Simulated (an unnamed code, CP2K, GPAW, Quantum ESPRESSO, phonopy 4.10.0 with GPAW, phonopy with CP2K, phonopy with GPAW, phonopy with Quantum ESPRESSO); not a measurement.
# HfO2 (P4_2/nmc): zone-centre modes from displaced atoms, part 2 of 3

Is this structure of HfO2 (P4_2/nmc) stable at the zone centre, and do the programs agree?

Quantum ESPRESSO 7.5; DFT LDA, plane waves, GBRV ultrasoft pseudopotentials (first level; the others are named where they enter).

So far, highest optical zone-centre mode (no LO-TO term) (cm⁻¹): step 5 (from forces to phonons, Quantum ESPRESSO LDA (own cell)) 683.

## Step 6: The level's own cell, GPAW LDA

A level has its own equilibrium cell, which is sought here; levels that aren't relaxed below take the first one's cell. Plane waves don't move with the atoms and converge with the cutoff; the PAW setups add fixed atomic parts.

This step: DFT LDA, scalar-relativistic, plane waves, GPAW PAW setups (GPAW 26.7.0).

relax.py

```python
import os
import numpy as np
from ase.io import read, write
from gpaw import GPAW, PW, FermiDirac
from ase.constraints import FixSymmetry
from ase.optimize import BFGS
from ase.filters import FrechetCellFilter

def calculator(label):
    return GPAW(mode=PW(850), xc='LDA', kpts={'size': (6, 6, 4), 'gamma': True}, occupations=FermiDirac(0.01),
                convergence={'forces': 1e-4, 'density': 1e-7}, maxiter=200, txt=label + '.txt')

atoms = read('POSCAR')
atoms.set_constraint(FixSymmetry(atoms, symprec=1e-3))
atoms.calc = calculator('relax')
opt = BFGS(FrechetCellFilter(atoms), trajectory='relax.traj')
if not opt.run(fmax=0.002, steps=80):
    raise RuntimeError('relaxation not converged')
print('cell', atoms.cell.cellpar().round(4), 'volume per atom', round(atoms.get_volume() / len(atoms), 4))
```

POSCAR

```
Hf O 
 1.0000000000000000
     3.5310326999999995    0.0000000000000000    0.0000000000000000
     0.0000000000000000    3.5310326999999995    0.0000000000000000
     0.0000000000000000    0.0000000000000000    5.0802271000000001
 Hf  O  
   2   4
Direct
  0.5000000000000000  0.5000000000000000  0.5000000000000000
  0.0000000000000000  0.0000000000000000  0.0000000000000000
  0.0000000000000000  0.5000000000000000  0.7064135000000000
  0.5000000000000000  0.0000000000000000  0.7935865000000000
  0.5000000000000000  0.0000000000000000  0.2935865000000000
  0.0000000000000000  0.5000000000000000  0.2064135000000000
```

Command:

```sh
> mpirun -n 4 gpaw python relax.py
```

The log of the run:

```text
[clock times left out]
Step          Energy          fmax
BFGS:    0      -62.179457        0.056926
BFGS:    1      -62.179602        0.048893
BFGS:    2      -62.180018        0.007898
BFGS:    3      -62.180021        0.007622
BFGS:    4      -62.180070        0.003535
BFGS:    5      -62.180067        0.004161
BFGS:    6      -62.180068        0.004545
BFGS:    7      -62.180070        0.003842
BFGS:    8      -62.180072        0.001833
cell [ 3.5345  3.5345  5.0871 90.     90.     90.    ] volume per atom 10.5918
cell [ 3.5345  3.5345  5.0871 90.     90.     90.    ] volume per atom 10.5918
cell [ 3.5345  3.5345  5.0871 90.     90.     90.    ] volume per atom 10.5918
cell [ 3.5345  3.5345  5.0871 90.     90.     90.    ] volume per atom 10.5918
```

Step by step:

```
step  energy less that of the first step (eV)  largest force (eV/Å)  volume (Å³)
   1                                   0.0000                0.0095        63.34
   2                                  -0.0001                0.0069        63.37
   3                                  -0.0006                0.0080        63.52
   4                                  -0.0006                0.0077        63.52
   5                                  -0.0006                0.0005        63.55
   6                                  -0.0006                0.0003        63.55
   7                                  -0.0006                0.0008        63.55
   8                                  -0.0006                0.0011        63.55
   9                                  -0.0006                0.0008        63.55
```

```
conventional cell, symmetrised  before  after  change
                         a (Å)   3.531  3.534  +0.1 %
                         b (Å)   3.531  3.534  +0.1 %
                         c (Å)   5.080  5.087  +0.1 %
              volume (Å³/atom)   10.56  10.59  +0.3 %
```

The relaxed structure:

```xyz
6
Lattice="3.5345 0.0000 0.0000 0.0000 3.5345 0.0000 0.0000 0.0000 5.0871" Properties=species:S:1:pos:R:3 pbc="T T T"
Hf    1.7672    1.7672    2.5435
Hf    0.0000    0.0000    0.0000
O     0.0000    1.7672    3.5918
O     1.7672    0.0000    4.0388
O     1.7672    0.0000    1.4952
O     0.0000    1.7672    1.0483
```

Numbers from this step:

- volume per atom: 10.59 Å³

Its volume is 0.3 % above that of the first level. The cutoff is raised for this step, since the stress converges more slowly than the forces and a low one would shrink the cell.

## Step 7: Forces on displaced atoms, GPAW LDA (own cell)

forces.py

```python
import os
import numpy as np
from ase.io import read, write
from gpaw import GPAW, PW, FermiDirac
from glob import glob
from ase.parallel import parprint, world

def calculator(label):
    return GPAW(mode=PW(650), xc='LDA', kpts={'size': (6, 6, 4), 'gamma': True}, occupations=FermiDirac(0.01),
                convergence={'forces': 1e-4, 'density': 1e-7}, maxiter=200, txt=label + '.txt')

forces = []
for name in sorted(glob('POSCAR-*')):
    atoms = read(name, format='vasp')
    atoms.calc = calculator(name.replace('POSCAR', 'disp'))
    forces.append(atoms.get_forces())
    parprint(name, 'energy', round(atoms.get_potential_energy(), 6), 'eV  largest force', round(float(abs(forces[-1]).max()), 5), 'eV/A', flush=True)
if world.rank == 0:
    np.save('forces.npy', np.array(forces))
```

POSCAR

```
Hf O 
 1.0000000000000000
     3.5344872999999999    0.0000000000000000    0.0000000000000000
     0.0000000000000000    3.5344872999999999    0.0000000000000000
     0.0000000000000000    0.0000000000000000    5.0870805999999993
 Hf  O  
   2   4
Direct
  0.4999999999999999  0.4999999999999999  0.5000000000000000
  0.0000000000000000  0.0000000000000000  0.0000000000000000
  0.0000000000000000  0.4999999999999999  0.7060706000000001
  0.4999999999999999  0.0000000000000000  0.7939294000000001
  0.4999999999999999  0.0000000000000000  0.2939294000000000
  0.0000000000000000  0.4999999999999999  0.2060706000000000
```

displace.py

```python
import phonopy
from phonopy.interface.calculator import read_crystal_structure, write_supercells_with_displacements

cell, info = read_crystal_structure('POSCAR', interface_mode='vasp')
ph = phonopy.Phonopy(cell, supercell_matrix=[1, 1, 1], primitive_matrix='P')
ph.generate_displacements(distance=0.02)
write_supercells_with_displacements('vasp', ph.supercell, ph.supercells_with_displacements)
ph.save('phonopy_disp.yaml')
print(len(ph.supercells_with_displacements), 'displaced supercells of', len(ph.supercell), 'atoms')
```

Command:

```sh
> python displace.py
> mpirun -n 4 gpaw python forces.py
```

The log of the run:

```text
POSCAR-001 energy -62.033942 eV  largest force 0.44044 eV/A
POSCAR-002 energy -62.034028 eV  largest force 0.43519 eV/A
POSCAR-003 energy -62.035523 eV  largest force 0.20643 eV/A
POSCAR-004 energy -62.035461 eV  largest force 0.21139 eV/A
```

Worked out from the results:

```yaml
net_force_left_over_by_displaced_cell: 0, 0, 1.70e-4, 3.60e-4 eV/Å
```

The largest force components lie between 0.21 and 0.44 eV/Å. The forces are taken at 650 eV, well under the cutoff of the relaxation, so they carry a larger basis error.

## Step 8: Force constants by phonopy, GPAW LDA (own cell)

phonons.py

```python
import numpy as np
import phonopy

ph = phonopy.load('phonopy_disp.yaml', produce_fc=False, is_nac=False)
f = np.load('forces.npy')
ph.forces = f - f.mean(axis=1, keepdims=True)
ph.produce_force_constants()
ph.symmetrize_force_constants()
ph.run_qpoints([[0, 0, 0]])
print('THz', np.round(ph.qpoints.frequencies[0], 3))
ph.set_irreps([0, 0, 0], degeneracy_tolerance=0.05)
ph.show_irreps()
```

Command:

```sh
> python phonons.py
```

The log of the run:

```text
THz [-0.     0.     0.     3.231  3.231  3.569  3.569  7.102  8.544  9.803
 14.046 14.046 14.049 14.049 18.328 20.312 20.419 20.419]

-------------------------------
  Irreducible representations
-------------------------------
q-point: [0. 0. 0.]
Point group: 4/mmm
Point group at q-point: 4/mmm

Original rotation matrices:

     1         2         3         4         5         6
 --------  --------  --------  --------  --------  --------
  1  0  0   0 -1  0  -1  0  0   0  1  0   1  0  0   0 -1  0
  0  1  0   1  0  0   0 -1  0  -1  0  0   0 -1  0  -1  0  0
  0  0  1   0  0  1   0  0  1   0  0  1   0  0 -1   0  0 -1

     7         8         9        10        11        12
 --------  --------  --------  --------  --------  --------
 -1  0  0   0  1  0  -1  0  0   0  1  0   1  0  0   0 -1  0
  0  1  0   1  0  0   0 -1  0  -1  0  0   0  1  0   1  0  0
  0  0 -1   0  0 -1   0  0 -1   0  0 -1   0  0 -1   0  0 -1

    13        14        15        16
 --------  --------  --------  --------
 -1  0  0   0  1  0   1  0  0   0 -1  0
  0  1  0   1  0  0   0 -1  0  -1  0  0
  0  0  1   0  0  1   0  0  1   0  0  1

Transformation matrix:

 1.000  0.000  0.000
 0.000  1.000  0.000
 0.000  0.000  1.000

Rotation matrices after transformation matrix:

     E        C4        C2        C4        C2'      C2''
 --------  --------  --------  --------  --------  --------
  1  0  0   0 -1  0  -1  0  0   0  1  0   1  0  0   0 -1  0
  0  1  0   1  0  0   0 -1  0  -1  0  0   0 -1  0  -1  0  0
  0  0  1   0  0  1   0  0  1   0  0  1   0  0 -1   0  0 -1

    C2'      C2''        i        S4        sgh       S4
 --------  --------  --------  --------  --------  --------
 -1  0  0   0  1  0  -1  0  0   0  1  0   1  0  0   0 -1  0
  0  1  0   1  0  0   0 -1  0  -1  0  0   0  1  0   1  0  0
  0  0 -1   0  0 -1   0  0 -1   0  0 -1   0  0 -1   0  0 -1

    sgv       sgd       sgv       sgd
 --------  --------  --------  --------
 -1  0  0   0  1  0   1  0  0   0 -1  0
  0  1  0   1  0  0   0 -1  0  -1  0  0
  0  0  1   0  0  1   0  0  1   0  0  1

Character table:

  1 (   0.000): Not found. Try adjusting tolerance value in IRREPS.
    ( 3,   0.0) ( 1,   0.0) ( 1, 180.0) ( 1,   0.0) ( 1, 180.0) ( 1, 180.0)
    ( 1, 180.0) ( 1, 180.0) ( 3, 180.0) ( 1, 180.0) ( 1,   0.0) ( 1, 180.0)
    ( 1,   0.0) ( 1,   0.0) ( 1,   0.0) ( 1,   0.0)

  4 (   3.231): Eg
    ( 2,   0.0) ( 0,   0.0) ( 2, 180.0) ( 0,   0.0) ( 0,   0.0) ( 0,   0.0)
    ( 0,   0.0) ( 0,   0.0) ( 2,   0.0) ( 0,   0.0) ( 2, 180.0) ( 0,   0.0)
    ( 0,   0.0) ( 0,   0.0) ( 0,   0.0) ( 0,   0.0)

  6 (   3.569): Eu
    ( 2,   0.0) ( 0,   0.0) ( 2, 180.0) ( 0,   0.0) ( 0,   0.0) ( 0,   0.0)
    ( 0,   0.0) ( 0,   0.0) ( 2, 180.0) ( 0,   0.0) ( 2,   0.0) ( 0,   0.0)
    ( 0,   0.0) ( 0,   0.0) ( 0,   0.0) ( 0,   0.0)

  8 (   7.102): B1g
    ( 1,   0.0) ( 1, 180.0) ( 1,   0.0) ( 1, 180.0) ( 1,   0.0) ( 1, 180.0)
    ( 1,   0.0) ( 1, 180.0) ( 1,   0.0) ( 1, 180.0) ( 1,   0.0) ( 1, 180.0)
    ( 1,   0.0) ( 1, 180.0) ( 1,   0.0) ( 1, 180.0)

  9 (   8.544): A1g
    ( 1,   0.0) ( 1,   0.0) ( 1,   0.0) ( 1,   0.0) ( 1,   0.0) ( 1,   0.0)
    ( 1,   0.0) ( 1,   0.0) ( 1,   0.0) ( 1,   0.0) ( 1,   0.0) ( 1,   0.0)
    ( 1,   0.0) ( 1,   0.0) ( 1,   0.0) ( 1,   0.0)

 10 (   9.803): A2u
    ( 1,   0.0) ( 1,   0.0) ( 1,   0.0) ( 1,   0.0) ( 1, 180.0) ( 1, 180.0)
    ( 1, 180.0) ( 1, 180.0) ( 1, 180.0) ( 1, 180.0) ( 1, 180.0) ( 1, 180.0)
    ( 1,   0.0) ( 1,   0.0) ( 1,   0.0) ( 1,   0.0)

 11 (  14.046): Not found. Try adjusting tolerance value in IRREPS.
    ( 4,   0.0) ( 0,   0.0) ( 4, 180.0) ( 0,   0.0) ( 0,   0.0) ( 0,   0.0)
    ( 0,   0.0) ( 0,   0.0) ( 0,   0.0) ( 0,   0.0) ( 0,   0.0) ( 0,   0.0)
    ( 0,   0.0) ( 0,   0.0) ( 0,   0.0) ( 0,   0.0)

 15 (  18.328): B1g
    ( 1,   0.0) ( 1, 180.0) ( 1,   0.0) ( 1, 180.0) ( 1,   0.0) ( 1, 180.0)
    ( 1,   0.0) ( 1, 180.0) ( 1,   0.0) ( 1, 180.0) ( 1,   0.0) ( 1, 180.0)
    ( 1,   0.0) ( 1, 180.0) ( 1,   0.0) ( 1, 180.0)

 16 (  20.312): B2u
    ( 1,   0.0) ( 1, 180.0) ( 1,   0.0) ( 1, 180.0) ( 1, 180.0) ( 1,   0.0)
    ( 1, 180.0) ( 1,   0.0) ( 1, 180.0) ( 1,   0.0) ( 1, 180.0) ( 1,   0.0)
    ( 1,   0.0) ( 1, 180.0) ( 1,   0.0) ( 1, 180.0)

 17 (  20.419): Eg
    ( 2,   0.0) ( 0,   0.0) ( 2, 180.0) ( 0,   0.0) ( 0,   0.0) ( 0,   0.0)
    ( 0,   0.0) ( 0,   0.0) ( 2,   0.0) ( 0,   0.0) ( 2, 180.0) ( 0,   0.0)
    ( 0,   0.0) ( 0,   0.0) ( 0,   0.0) ( 0,   0.0)
```

Worked out from the results:

| Property | Result |
| --- | --- |
| highest optical zone-centre mode (no LO-TO term) | 681.1 cm⁻¹ |
| lowest optical zone-centre mode | 107.8 cm⁻¹ |

No LO-TO term; unit eigenvectors of the mass-weighted matrix. The modes at Γ (shares of kinetic energy by element, %):

```
mode  frequency (cm⁻¹)  Hf %  O %
   1               0.0    85   15
   2               0.0    85   15
   3               0.0    85   15
   4             107.8    99    1
   5             107.8    99    1
   6             119.0     9   91
   7             119.0     9   91
   8             236.9    97    3
   9             285.0     0  100
  10             327.0    15   85
  11             468.5     7   93
  12             468.5     7   93
  13             468.6     0  100
  14             468.6     0  100
  15             611.4     3   97
  16             677.5     0  100
  17             681.1     1   99
  18             681.1     1   99
```

The highest optical mode goes from 683.1 cm⁻¹ in the first level to 681.1 cm⁻¹, in a cell 0.3 % larger.

## Step 9: Side by side: Quantum ESPRESSO LDA GBRV ultrasoft 45 (own cell) and GPAW LDA 650 (own cell)

Modes are matched by rank at each shared wavevector, so modes of unlike symmetry can be paired where their order differs.

Worked out from the results:

```
root-mean-square difference : 2.12 cm⁻¹
largest difference          : 4.24 cm⁻¹
```

The 12 of 15 modes that differ most. Frequencies side by side:

```
q (reciprocal lattice)  mode  Quantum ESPRESSO LDA GBRV ultrasoft 45 (own cell) (cm⁻¹)  GPAW LDA 650 (own cell) (cm⁻¹)
                 0 0 0     4                                                     108.5                           107.8
                 0 0 0     5                                                     108.5                           107.8
                 0 0 0     6                                                     119.8                             119
                 0 0 0     7                                                     119.8                             119
                 0 0 0     8                                                     237.5                           236.9
                 0 0 0    10                                                     325.8                             327
                 0 0 0    13                                                     472.9                           468.6
                 0 0 0    14                                                     472.9                           468.6
                 0 0 0    15                                                     613.8                           611.4
                 0 0 0    16                                                     681.3                           677.5
                 0 0 0    17                                                     683.1                           681.1
                 0 0 0    18                                                     683.1                           681.1
```

The largest difference on the solved modes is 4.2 cm⁻¹, 0.62 % of the first level's highest frequency, between 473 and 469 cm⁻¹ as paired by rank.

## Step 10: Atoms to rest in the given cell, CP2K LDA DZVP-MOLOPT-SR-GTH

The cell is kept, and the atoms are brought to rest at this level, so that the force constants belong to its own geometry. Gaussian orbitals (DZVP-MOLOPT-SR-GTH) carry the states and a plane-wave grid the density; both limit the forces.

This step: DFT LDA, Gaussian and plane waves, DZVP-MOLOPT-SR-GTH basis, GTH pseudopotentials (CP2K 2026.2).

relax.py

```python
import os
import numpy as np
from ase.io import read, write
from ase.units import Rydberg
from ase.calculators.cp2k import CP2K
from ase.constraints import FixSymmetry
from ase.optimize import BFGS

INP = '''&FORCE_EVAL
 &DFT
  &XC
   &XC_FUNCTIONAL PADE
   &END
  &END
  &MGRID
   REL_CUTOFF 60
  &END
  &QS
   EPS_DEFAULT 1E-12
  &END
  &KPOINTS
   SCHEME MONKHORST-PACK 6 6 4
   GAMMA_CENTERED T
  &END
  &SCF
   EPS_SCF 2E-8
   SCF_GUESS ATOMIC
   ADDED_MOS 12
   &DIAGONALIZATION
   &END
   &MIXING
    METHOD BROYDEN_MIXING
    ALPHA 0.2
    NBUFFER 10
   &END
   &SMEAR
    METHOD FERMI_DIRAC
    ELECTRONIC_TEMPERATURE 300
   &END
  &END
 &END
&END'''

def calculator(label):
    return CP2K(command='mpirun -n 4 cp2k.psmp -s', label=label, xc=None, basis_set='DZVP-MOLOPT-SR-GTH', basis_set_file='BASIS_MOLOPT',
                potential_file='GTH_POTENTIALS', pseudo_potential='GTH-PADE', cutoff=1200 * Rydberg, max_scf=200,
                stress_tensor=False, print_level='MEDIUM', inp=INP)

atoms = read('POSCAR')
atoms.set_constraint(FixSymmetry(atoms, symprec=1e-3))
atoms.calc = calculator('relax')
opt = BFGS(atoms, trajectory='relax.traj')
if not opt.run(fmax=0.002, steps=80):
    raise RuntimeError('relaxation not converged')
print('cell', atoms.cell.cellpar().round(4), 'volume per atom', round(atoms.get_volume() / len(atoms), 4))
```

POSCAR

```
Hf O 
 1.0000000000000000
     3.5310326999999995    0.0000000000000000    0.0000000000000000
     0.0000000000000000    3.5310326999999995    0.0000000000000000
     0.0000000000000000    0.0000000000000000    5.0802271000000001
 Hf  O  
   2   4
Direct
  0.5000000000000000  0.5000000000000000  0.5000000000000000
  0.0000000000000000  0.0000000000000000  0.0000000000000000
  0.0000000000000000  0.5000000000000000  0.7064135000000000
  0.5000000000000000  0.0000000000000000  0.7935865000000000
  0.5000000000000000  0.0000000000000000  0.2935865000000000
  0.0000000000000000  0.5000000000000000  0.2064135000000000
```

Command:

```sh
> python relax.py
```

The log of the run:

```text
[clock times left out]
Step          Energy          fmax
BFGS:    0    -4456.530744        0.151628
BFGS:    1    -4456.532017        0.142277
BFGS:    2    -4456.539965        0.026803
BFGS:    3    -4456.540228        0.001553
cell [ 3.531   3.531   5.0802 90.     90.     90.    ] volume per atom 10.5569
```

The steps of the relaxation:

```
step  energy less that of the first step (eV)  largest force (eV/Å)
   1                                   0.0000                0.1516
   2                                  -0.0013                0.1423
   3                                  -0.0092                0.0268
   4                                  -0.0095                0.0016
```

The atoms that moved most (Å):

```
atom     dx     dy      dz  length
  O5  0.000  0.000   0.030   0.030
  O4  0.000  0.000   0.030   0.030
  O6  0.000  0.000  -0.030   0.030
  O3  0.000  0.000  -0.030   0.030
```

Final coordinates:

```
CELL_PARAMETERS angstrom
3.53103 0.00000 0.00000
0.00000 3.53103 0.00000
0.00000 0.00000 5.08023
ATOMIC_POSITIONS crystal
Hf 0.50000 0.50000 0.50000
Hf 0.00000 0.00000 0.00000
O 0.00000 0.50000 0.70053
O 0.50000 0.00000 0.79947
O 0.50000 0.00000 0.29947
O 0.00000 0.50000 0.20053
```

Worked out from the results:

```yaml
volume_per_atom: 10.56 Å³
```

The free energy falls by 1.6 meV an atom, and the optimiser's largest gradient ends at 0.002 eV/Å.

## Step 11: Displaced cells, CP2K LDA DZVP-MOLOPT-SR-GTH

forces.py

```python
import os
import numpy as np
from ase.io import read, write
from ase.units import Rydberg
from ase.calculators.cp2k import CP2K
from glob import glob

INP = '''&FORCE_EVAL
 &DFT
  &XC
   &XC_FUNCTIONAL PADE
   &END
  &END
  &MGRID
   REL_CUTOFF 60
  &END
  &QS
   EPS_DEFAULT 1E-12
  &END
  &KPOINTS
   SCHEME MONKHORST-PACK 6 6 4
   GAMMA_CENTERED T
  &END
  &SCF
   EPS_SCF 2E-8
   SCF_GUESS ATOMIC
   ADDED_MOS 12
   &DIAGONALIZATION
   &END
   &MIXING
    METHOD BROYDEN_MIXING
    ALPHA 0.2
    NBUFFER 10
   &END
   &SMEAR
    METHOD FERMI_DIRAC
    ELECTRONIC_TEMPERATURE 300
   &END
  &END
 &END
&END'''

def calculator(label):
    return CP2K(command='mpirun -n 4 cp2k.psmp -s', label=label, xc=None, basis_set='DZVP-MOLOPT-SR-GTH', basis_set_file='BASIS_MOLOPT',
                potential_file='GTH_POTENTIALS', pseudo_potential='GTH-PADE', cutoff=1200 * Rydberg, max_scf=200,
                stress_tensor=False, print_level='MEDIUM', inp=INP)

forces = []
for name in sorted(glob('POSCAR-*')):
    atoms = read(name, format='vasp')
    atoms.calc = calculator(name.replace('POSCAR', 'disp'))
    forces.append(atoms.get_forces())
    print(name, 'energy', round(atoms.get_potential_energy(), 6), 'eV  largest force', round(float(abs(forces[-1]).max()), 5), 'eV/A', flush=True)
    atoms.calc.close()
np.save('forces.npy', np.array(forces))
```

POSCAR

```
Hf O 
 1.0000000000000000
     3.5310326999999995    0.0000000000000000    0.0000000000000000
     0.0000000000000000    3.5310326999999995    0.0000000000000000
     0.0000000000000000    0.0000000000000000    5.0802271000000001
 Hf  O  
   2   4
Direct
  0.5000000000000000  0.5000000000000000  0.5000000000000000
  0.0000000000000000  0.0000000000000000  0.0000000000000000
  0.0000000000000000  0.5000000000000000  0.7005280000000000
  0.5000000000000000  0.0000000000000000  0.7994720000000000
  0.5000000000000000  0.0000000000000000  0.2994720000000000
  0.0000000000000000  0.5000000000000000  0.2005280000000000
```

displace.py is that of step 7.

Command:

```sh
> python displace.py
> python forces.py
```

The log of the run:

```text
POSCAR-001 energy -4456.535764 eV  largest force 0.45623 eV/A
POSCAR-002 energy -4456.535855 eV  largest force 0.45068 eV/A
POSCAR-003 energy -4456.537384 eV  largest force 0.21774 eV/A
POSCAR-004 energy -4456.537409 eV  largest force 0.21418 eV/A
```

Numbers from this step:

* net force left over, by displaced cell: 1.00e-5, 1.00e-5, 0.00238, 0.00304 eV/Å

The largest force components lie between 0.21 and 0.46 eV/Å.

[end of part 2 of 3]

[Host names and launcher messages were left out of these logs when they were recorded.]

[Logs are printed without paths, hosts, clocks, repeated set-up lines and the standing remarks that a program may print on its own settings, such as how far it seeks lower states.]

[Hosts, paths, dates, database ids (printed as entryN), source tags and the programs' standing remarks are cut or masked in the printed files.]
